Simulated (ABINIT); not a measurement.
# InS (Pnnm): a self-consistent loop beyond G0W0, cycle by cycle, part 2 of 3

How far does self-consistency move the gap of InS (Pnnm)?

ABINIT 10.8.3; LDA and many-body steps on it, plane waves. Known limits of the many-body steps: not at the basis limit; no spin-orbit coupling; coarse k mesh.

So far. Step 5 (evGW0, cycle 1): Against G0W0 in ABINIT (4×1×4 mesh, 155 bands, screening to 89.8 eV, Godby-Needs plasmon pole), the gap moves by +0.213 eV. This first cycle still uses the starting levels; it takes the full correction, at all points of the mesh, and its linearised value is 2.272 eV. Step 6 (evGW0, cycle 2): Against the cycle before, the gap moves by −0.152 eV.

The database entry behind the starting cell differs from later determinations by our own check (old, unrefined inner coordinates), so it need not match the best structure at ambient conditions.

## Step 7: evGW0, cycle 3

Level of this step: evGW0 on LDA, plane waves, norm-conserving pseudopotentials (ABINIT).

run.abi

```
acell 3*1.0 Angstrom
rprim 
  4.443000000000 0.000000000000 0.000000000000
  0.000000000000 10.642000000000 0.000000000000
  0.000000000000 0.000000000000 3.940000000000
ntypat 2
znucl 49 16
natom 8
typat 1 1 1 1 2 2 2 2
xred 
  0.125000000000 0.121000000000 0.000000000000
  0.875000000000 0.879000000000 0.000000000000
  0.625000000000 0.379000000000 0.500000000000
  0.375000000000 0.621000000000 0.500000000000
  0.995000000000 0.355000000000 0.000000000000
  0.005000000000 0.645000000000 0.000000000000
  0.495000000000 0.145000000000 0.500000000000
  0.505000000000 0.855000000000 0.500000000000
pp_dirpath "pseudos"
pseudos "In.upf, S.upf"
ecut 33
ngkpt 4 1 4
nshiftk 1
shiftk 0 0 0
kptopt 1
chksymbreak 0
istwfk *1
occopt 1
irdwfk 1
optdriver 4
nband 155
gwcalctyp 10
ecutsigx 33
symsigma 1
nkptgw 9
kptgw 
  0.0000000000 0.0000000000 0.0000000000
  0.2500000000 0.0000000000 0.0000000000
  0.5000000000 0.0000000000 0.0000000000
  0.0000000000 0.0000000000 0.2500000000
  0.2500000000 0.0000000000 0.2500000000
  0.5000000000 0.0000000000 0.2500000000
  0.0000000000 0.0000000000 0.5000000000
  0.2500000000 0.0000000000 0.5000000000
  0.5000000000 0.0000000000 0.5000000000
bdgw 
  41 60
  41 60
  41 60
  41 60
  41 60
  41 60
  41 60
  41 60
  41 60
ecuteps 3.3
irdscr 1
ppmodel 1
irdqps 1
indata_prefix "in"
outdata_prefix "out"
tmpdata_prefix "tmp"
```

Run with:

```sh
$ OMP_NUM_THREADS=1 mpirun -n 4 abinit run.abi > log
```

Output:

```text
.Version 10.8.3 of ABINIT. v10.8.2 released Aug 2026.

 Symmetries : space group Pn n m (# 58); Bravais oP (primitive ortho.)
[... echo of the input left out ...]
== DATASET  1 ==================================================================
-   mpi_nproc: 4, omp_nthreads: 1 (-1 if OMP is not activated)

--- !DatasetInfo
iteration_state: {dtset: 1, }
dimensions: {natom: 8, nkpt: 9, mband: 155, nsppol: 1, nspinor: 1, nspden: 1, mpw: 11428, }
cutoff_energies: {ecut:  33.0, pawecutdg:  -1.0, }
[...]
.  kptgw no:  3; Maximum DeltaE = (   0.008  -0.000) for band index: 17
[...]
.  kptgw no:  8; Maximum DeltaE = (   0.023  -0.000) for band index: 15
.  kptgw no:  9; Maximum DeltaE = (   0.007   0.000) for band index: 15

== END DATASET(S) ==============================================================
================================================================================

 -outvars: echo values of variables after computation  --------
           etotal      0.0000000000E+00
            nband         155
             nkpt           9
          spgroup          58
 [... the other variables as echoed above ...]

 Calculation completed.
```

Elapsed: 10 min, on 4 MPI ranks of Arm Neoverse V1, shared host; peak memory 6.7 GiB.

Numbers from this step:

```
quasiparticle gap on the mesh                         : 2.355 eV
gap of the density functional on the mesh             : 1.442 eV
k of the valence top                                  : 0.5, 0, 0
k of the conduction bottom                            : 0, 0, 0
least direct quasiparticle gap on the computed points : 2.895 eV
```

Against the cycle before, the gap moves by +0.022 eV.

## Step 8: evGW0, cycle 4

run.abi is that of step 7.

Output:

```text
.Version 10.8.3 of ABINIT. v10.8.2 released Aug 2026.

 Symmetries : space group Pn n m (# 58); Bravais oP (primitive ortho.)
[... echo of the input left out ...]
== DATASET  1 ==================================================================
-   mpi_nproc: 4, omp_nthreads: 1 (-1 if OMP is not activated)

--- !DatasetInfo
iteration_state: {dtset: 1, }
dimensions: {natom: 8, nkpt: 9, mband: 155, nsppol: 1, nspinor: 1, nspden: 1, mpw: 11428, }
cutoff_energies: {ecut:  33.0, pawecutdg:  -1.0, }
[...]
.  kptgw no:  3; Maximum DeltaE = (  -0.001   0.002) for band index:  1
[...]
.  kptgw no:  8; Maximum DeltaE = (  -0.003  -0.000) for band index: 15
.  kptgw no:  9; Maximum DeltaE = (   0.003  -0.003) for band index:  2

== END DATASET(S) ==============================================================
================================================================================

 -outvars: echo values of variables after computation  --------
           etotal      0.0000000000E+00
            nband         155
             nkpt           9
          spgroup          58
 [... the other variables as echoed above ...]

 Calculation completed.
```

Wall time 10 min (4 MPI ranks); peak memory 6.7 GiB; 40 min of CPU time.

This step gave:

* quasiparticle gap on the mesh: 2.352 eV
* gap of the density functional on the mesh: 1.442 eV
* k of the valence top: 0.5, 0, 0
* k of the conduction bottom: 0, 0, 0
* least direct quasiparticle gap on the computed points: 2.892 eV

Against the cycle before, the gap moves by −0.003 eV.

## Step 9: Screening, 4×1×4 mesh, 155 bands, screening to 89.8 eV

This step: RPA screening on LDA, plane waves, norm-conserving pseudopotentials.

run.abi

```
acell 3*1.0 Angstrom
rprim 
  4.443000000000 0.000000000000 0.000000000000
  0.000000000000 10.642000000000 0.000000000000
  0.000000000000 0.000000000000 3.940000000000
ntypat 2
znucl 49 16
natom 8
typat 1 1 1 1 2 2 2 2
xred 
  0.125000000000 0.121000000000 0.000000000000
  0.875000000000 0.879000000000 0.000000000000
  0.625000000000 0.379000000000 0.500000000000
  0.375000000000 0.621000000000 0.500000000000
  0.995000000000 0.355000000000 0.000000000000
  0.005000000000 0.645000000000 0.000000000000
  0.495000000000 0.145000000000 0.500000000000
  0.505000000000 0.855000000000 0.500000000000
pp_dirpath "pseudos"
pseudos "In.upf, S.upf"
ecut 33
ngkpt 4 1 4
nshiftk 1
shiftk 0 0 0
kptopt 1
chksymbreak 0
istwfk *1
occopt 1
irdwfk 1
optdriver 3
nband 155
ecuteps 3.3
inclvkb 2
awtr 1
symchi 1
gwcalctyp 10
mbpt_sciss 1.082 eV
nqptdm 1
qptdm 
  0 0 0
indata_prefix "in"
outdata_prefix "out"
tmpdata_prefix "tmp"
```

Output:

```text
.Version 10.8.3 of ABINIT. v10.8.2 released Aug 2026.

 Symmetries : space group Pn n m (# 58); Bravais oP (primitive ortho.)
[... echo of the input left out ...]
== DATASET  1 ==================================================================
-   mpi_nproc: 4, omp_nthreads: 1 (-1 if OMP is not activated)

--- !DatasetInfo
iteration_state: {dtset: 1, }
dimensions: {natom: 8, nkpt: 9, mband: 155, nsppol: 1, nspinor: 1, nspden: 1, mpw: 11428, }
cutoff_energies: {ecut:  33.0, pawecutdg:  -1.0, }
electrons: {nelect:   1.08000000E+02, charge:   0.00000000E+00, occopt:   1.00000000E+00, tsmear:   1.00000000E-02, }

 SCREENING: Calculation of the susceptibility and dielectric matrices

 Based on a program developped by R.W. Godby, V. Olevano, G. Onida, and L. Reining.
 Incorporated in ABINIT by V. Olevano, G.-M. Rignanese, and M. Torrent.
.Using double precision arithmetic ; gwpc =  8

[... cell and pseudopotentials left out ...]
--------------------------------------------------------------------------------

 ==== K-mesh for the wavefunctions ====
 Number of points in the irreducible wedge :     9
[... list of points left out ...]
 Together with  8 symmetry operations and time-reversal symmetry
 yields    16 points in the full Brillouin Zone.

 ==== Q-mesh for the screening function ====
 Number of points in the irreducible wedge :     9
[... list of points left out ...]
 Together with  8 symmetry operations and time-reversal symmetry
 yields    16 points in the full Brillouin Zone.

 setmesh: FFT mesh size selected  =    40x   80x   32
          total number of points  =       102400

 vcoul_init : cutoff-mode = AUXILIARY_FUNCTION
 q-points for optical limit:   1
     1)      0.000010    0.000020    0.000030

 Dielectric matrix will be calculated only for some
 selected q points provided by the user through the input variables
 nqptdm and qptdm

- screening: taking advantage of time-reversal symmetry
- Maximum band index for partially occupied states nbvw = 54
- Remaining bands to be divided among processors   nbcw = 101
- Number of bands treated by each node ~25

 rdqps: reading QP wavefunctions of the previous step
        looking for file in_QPS
 file not found, 1st iteration initialized with KS eigenelements

 screening : performing a first self-consistency
 update of the energies in W by a scissor operator
 applying a scissor operator of [eV] :   1.082

 Number of electrons calculated from density =  108.0000; Expected =  108.0000
 average of density, n =  0.085908
 r_s =    1.4059
 omega_plasma =   28.2730 [eV]

 calculating chi0 at frequencies [eV] :
  1    0.000000E+00    0.000000E+00
  2    0.000000E+00    2.827296E+01

--------------------------------------------------------------------------------
  q-point number  1        q = ( 0.000000, 0.000000, 0.000000) [r.l.u.]
--------------------------------------------------------------------------------
[... chi0 elements left out ...]
 For q-point:  0.000010 0.000020 0.000030
  dielectric constant =   7.0516
  dielectric constant without local fields =   7.8495

  Average fulfillment of the sum rule on Im[epsilon] for q-point    1 :     41.01  [%]
[... wings left out ...]
== END DATASET(S) ==============================================================
================================================================================

 -outvars: echo values of variables after computation  --------
           etotal      0.0000000000E+00
            nband         155
             nkpt           9
          spgroup          58
 [... the other variables as echoed above ...]

 Calculation completed.
```

It took 3 min on 4 MPI ranks; peak memory 5.6 GiB; 12 min of CPU time.

Numbers from this step:

| Quantity | Value |
| --- | --- |
| ε∞ with local fields, on this mesh, along the program's q direction | 7.052 |
| the same without local fields | 7.849 |
| plasma frequency | 28.27 eV |
| plane waves in the screening matrix | 353 |

This screening uses the functional's bands under a rigid shift, the mean opening of the cycle before.

## Step 10: Screening, 4×1×4 mesh, 155 bands, screening to 89.8 eV

This step: RPA screening on LDA from quasiparticle energies, plane waves, norm-conserving pseudopotentials.

run.abi, as its differences from that of step 9:

```diff
@@ -35,7 +35,14 @@
 symchi 1
+irdqps 1
 gwcalctyp 10
-mbpt_sciss 1.082 eV
-nqptdm 1
+nqptdm 8
 qptdm 
-  0 0 0
+  0.2500000000 0.0000000000 0.0000000000
+  0.5000000000 0.0000000000 0.0000000000
+  0.0000000000 0.0000000000 0.2500000000
+  0.2500000000 0.0000000000 0.2500000000
+  0.5000000000 0.0000000000 0.2500000000
+  0.0000000000 0.0000000000 0.5000000000
+  0.2500000000 0.0000000000 0.5000000000
+  0.5000000000 0.0000000000 0.5000000000
 indata_prefix "in"
```

mrgscr.stdin

```
2
merged
q0_SCR
out_SCR
1
```

Run with:

```sh
$ OMP_NUM_THREADS=1 mpirun -n 4 abinit run.abi > log; mrgscr < mrgscr.stdin
```

Output:

```text
.Version 10.8.3 of ABINIT. v10.8.2 released Aug 2026.

 Symmetries : space group Pn n m (# 58); Bravais oP (primitive ortho.)
[... echo of the input left out ...]
== DATASET  1 ==================================================================
-   mpi_nproc: 4, omp_nthreads: 1 (-1 if OMP is not activated)

--- !DatasetInfo
iteration_state: {dtset: 1, }
dimensions: {natom: 8, nkpt: 9, mband: 155, nsppol: 1, nspinor: 1, nspden: 1, mpw: 11428, }
cutoff_energies: {ecut:  33.0, pawecutdg:  -1.0, }
[...]
q-point number  1        q = ( 0.250000, 0.000000, 0.000000) [r.l.u.]
--------------------------------------------------------------------------------
[... chi0 elements left out ...]
  Average fulfillment of the sum rule on Im[epsilon] for q-point    2 :     43.03  [%]

--------------------------------------------------------------------------------
  q-point number  2        q = ( 0.500000, 0.000000, 0.000000) [r.l.u.]
--------------------------------------------------------------------------------
[... chi0 elements left out ...]
  Average fulfillment of the sum rule on Im[epsilon] for q-point    3 :     39.10  [%]

 [... 6 further q-points ...]
```

Wall time 2.9 min (4 MPI ranks); peak memory 5.2 GiB.

Numbers from this step:

```
plasma frequency                    : 28.27 eV
plane waves in the screening matrix : 353
```

This screening reads the quasiparticle levels of the cycle before.

## Step 11: evGW, cycle 1

This step: evGW on LDA, plane waves, norm-conserving pseudopotentials.

run.abi, as its differences from that of step 10:

```diff
@@ -29,12 +29,10 @@
 irdwfk 1
-optdriver 3
+optdriver 4
 nband 155
-ecuteps 3.3
-inclvkb 2
-awtr 1
-symchi 1
-irdqps 1
 gwcalctyp 10
-nqptdm 8
-qptdm 
+ecutsigx 33
+symsigma 1
+nkptgw 9
+kptgw 
+  0.0000000000 0.0000000000 0.0000000000
   0.2500000000 0.0000000000 0.0000000000
@@ -47,2 +45,16 @@
   0.5000000000 0.0000000000 0.5000000000
+bdgw 
+  41 60
+  41 60
+  41 60
+  41 60
+  41 60
+  41 60
+  41 60
+  41 60
+  41 60
+ecuteps 3.3
+irdscr 1
+ppmodel 1
+irdqps 1
 indata_prefix "in"
```

Run with:

```sh
$ OMP_NUM_THREADS=1 mpirun -n 4 abinit run.abi > log
```

Output:

```text
.Version 10.8.3 of ABINIT. v10.8.2 released Aug 2026.

 Symmetries : space group Pn n m (# 58); Bravais oP (primitive ortho.)
[... echo of the input left out ...]
== DATASET  1 ==================================================================
-   mpi_nproc: 4, omp_nthreads: 1 (-1 if OMP is not activated)

--- !DatasetInfo
iteration_state: {dtset: 1, }
dimensions: {natom: 8, nkpt: 9, mband: 155, nsppol: 1, nspinor: 1, nspden: 1, mpw: 11428, }
cutoff_energies: {ecut:  33.0, pawecutdg:  -1.0, }
[...]
.  kptgw no:  3; Maximum DeltaE = (  -0.108   0.002) for band index:  2
[...]
.  kptgw no:  8; Maximum DeltaE = (  -0.096   0.001) for band index:  3
.  kptgw no:  9; Maximum DeltaE = (  -0.099   0.001) for band index:  2

== END DATASET(S) ==============================================================
================================================================================

 -outvars: echo values of variables after computation  --------
           etotal      0.0000000000E+00
            nband         155
             nkpt           9
          spgroup          58
 [... the other variables as echoed above ...]

 Calculation completed.
```

The job ended after 9.9 min (4 MPI ranks; peak memory 6.7 GiB; 40 min of CPU time).

This step gave:

```yaml
quasiparticle_gap_on_the_mesh: 2.448 eV
gap_of_the_density_functional_on_the_mesh: 1.442 eV
k_of_the_valence_top: 0.5, 0, 0
k_of_the_conduction_bottom: 0, 0, 0
least_direct_quasiparticle_gap_on_the_computed_points: 3.003 eV
```

Against G0W0 in ABINIT (4×1×4 mesh, 155 bands, screening to 89.8 eV, Godby-Needs plasmon pole), the gap moves by +0.176 eV.

## Step 12: Screening, 4×1×4 mesh, 155 bands, screening to 89.8 eV

This step: RPA screening on LDA, plane waves, norm-conserving pseudopotentials.

run.abi

```
acell 3*1.0 Angstrom
rprim 
  4.443000000000 0.000000000000 0.000000000000
  0.000000000000 10.642000000000 0.000000000000
  0.000000000000 0.000000000000 3.940000000000
ntypat 2
znucl 49 16
natom 8
typat 1 1 1 1 2 2 2 2
xred 
  0.125000000000 0.121000000000 0.000000000000
  0.875000000000 0.879000000000 0.000000000000
  0.625000000000 0.379000000000 0.500000000000
  0.375000000000 0.621000000000 0.500000000000
  0.995000000000 0.355000000000 0.000000000000
  0.005000000000 0.645000000000 0.000000000000
  0.495000000000 0.145000000000 0.500000000000
  0.505000000000 0.855000000000 0.500000000000
pp_dirpath "pseudos"
pseudos "In.upf, S.upf"
ecut 33
ngkpt 4 1 4
nshiftk 1
shiftk 0 0 0
kptopt 1
chksymbreak 0
istwfk *1
occopt 1
irdwfk 1
optdriver 3
nband 155
ecuteps 3.3
inclvkb 2
awtr 1
symchi 1
gwcalctyp 10
mbpt_sciss 1.213 eV
nqptdm 1
qptdm 
  0 0 0
indata_prefix "in"
outdata_prefix "out"
tmpdata_prefix "tmp"
```

Output:

```text
.Version 10.8.3 of ABINIT. v10.8.2 released Aug 2026.

 Symmetries : space group Pn n m (# 58); Bravais oP (primitive ortho.)
[... echo of the input left out ...]
== DATASET  1 ==================================================================
-   mpi_nproc: 4, omp_nthreads: 1 (-1 if OMP is not activated)

--- !DatasetInfo
iteration_state: {dtset: 1, }
dimensions: {natom: 8, nkpt: 9, mband: 155, nsppol: 1, nspinor: 1, nspden: 1, mpw: 11428, }
cutoff_energies: {ecut:  33.0, pawecutdg:  -1.0, }
[...]
[... chi0 elements left out ...]
 For q-point:  0.000010 0.000020 0.000030
  dielectric constant =   6.9202
  dielectric constant without local fields =   7.6933

  Average fulfillment of the sum rule on Im[epsilon] for q-point    1 :     41.37  [%]
[... wings left out ...]
== END DATASET(S) ==============================================================
================================================================================

 -outvars: echo values of variables after computation  --------
           etotal      0.0000000000E+00
            nband         155
             nkpt           9
          spgroup          58
 [... the other variables as echoed above ...]

 Calculation completed.
```

Elapsed: 3 min, on 4 MPI ranks; peak memory 5.6 GiB.

This step gave:

| Item | Value |
| --- | --- |
| ε∞ with local fields, on this mesh, along the program's q direction | 6.920 |
| the same without local fields | 7.693 |
| plasma frequency | 28.27 eV |
| plane waves in the screening matrix | 353 |

This screening uses the functional's bands under a rigid shift, the mean opening of the cycle before.

[end of part 2 of 3]

[Paths, hosts, dates, memory and timing lines, banners, echoed tables and standing remarks are left out of the program output.]

[Logs are printed without paths, hosts, clocks, repeated set-up lines and the standing remarks that a program may print on its own settings, such as how far it seeks lower states.]

[Runs of the session that timed out or met a known fault of the program may be left out.]

[Hosts, paths, dates, database ids (printed as entryN), source tags and the programs' standing remarks are cut or masked in the printed files.]

[G0W0 gaps are taken among the corrected bands and points alone; a level outside them can change the order at an edge.]

[Where the unnamed code stands beside ABINIT at settings called matched, ABINIT's density can come from a denser mesh and the files from another edition; pairs whose starting gaps differed by over 0.03 eV were left out, so agreement reads better than it is.]
